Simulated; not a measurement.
Computed results, one entry a study.

```yaml
crystal:
  lattice:
    - [5.4466447, 0.0, 0.0]
    - [-2.7233223, 4.7169327, 0.0]
    - [0.0, 0.0, 6.024895]
  atoms:
    - { symbol: P, position: [0.66666667, 0.33333333, 0.75] }
    - { symbol: P, position: [0.33333333, 0.66666667, 0.25] }
    - { symbol: F, position: [0.82962569, 0.65925138, 0.75] }
    - { symbol: F, position: [0.17037431, 0.82962569, 0.25] }
    - { symbol: F, position: [0.33333333, 0.66666667, 0.51494593] }
    - { symbol: F, position: [0.66666667, 0.33333333, 0.01494593] }
    - { symbol: F, position: [0.66666667, 0.33333333, 0.48505407] }
    - { symbol: F, position: [0.33333333, 0.66666667, 0.98505407] }
    - { symbol: F, position: [0.17037431, 0.34074862, 0.25] }
    - { symbol: F, position: [0.82962569, 0.17037431, 0.75] }
    - { symbol: F, position: [0.34074862, 0.17037431, 0.75] }
    - { symbol: F, position: [0.65925138, 0.82962569, 0.25] }
basis:
  ecutwfc: 500
  xc_grid: 2
hamiltonian:
  xc: r2scan
  pseudopotentials: { kind: paw, paw: { folder: soft_1 } }
kpoints:
  mp_grid: { grid: [6, 6, 5] }
scf:
  occupations: { method: fermi_dirac, width: 0.01 }
  max_iter: 150
output:
  forces: true
  stress: true
relax:
  f_tol: 0.01
  max_steps: 60
  cell: {}
checkpoint:
  write: "../r2scan.run"
  compress: false
  write_wavefunctions: false
  write_every: 100000
# title: The energy per atom of PF5 (P6_3/mmc)
# method: plane-wave PAW DFT, r2SCAN; relaxation of a reference phase for chemical potentials; PAW set soft_1
# program: unnamed code
# settings: cutoff 500 eV, 6×6×5 k-mesh, smearing width 0.01 eV, PAW set soft 1
# cost: 1 run, 36 s in all on 4 threads of Arm Neoverse V1, shared host (the runs of this entry)
# formation energy from P (black phosphorus) and F (F2 molecule): -2.785 eV/atom
# volume per atom, start and end: 12.90 and 13.53 Å³
# cell vectors at the end, lengths: 5.538, 5.538, 6.111 Å
```

Wall times in the study that this comes from, which may hold more runs than are used here (r2SCAN, cutoff 500 eV), all on 2 threads of Arm Neoverse V2, shared host:

| run | formula | atoms | k-mesh | wall time |
| --- | --- | --- | --- | --- |
| cell relaxation | P | 4 | 8×8×6 | 38 s |
| relaxation of atoms | F | 2 | 1×1×1 | 52 s |

[Logs are printed without paths, hosts, clocks, repeated set-up lines and the standing remarks that a program may print on its own settings, such as how far it seeks lower states.]

[Hosts, paths, dates, database ids (printed as entryN), source tags and the programs' standing remarks are cut or masked in the printed files.]
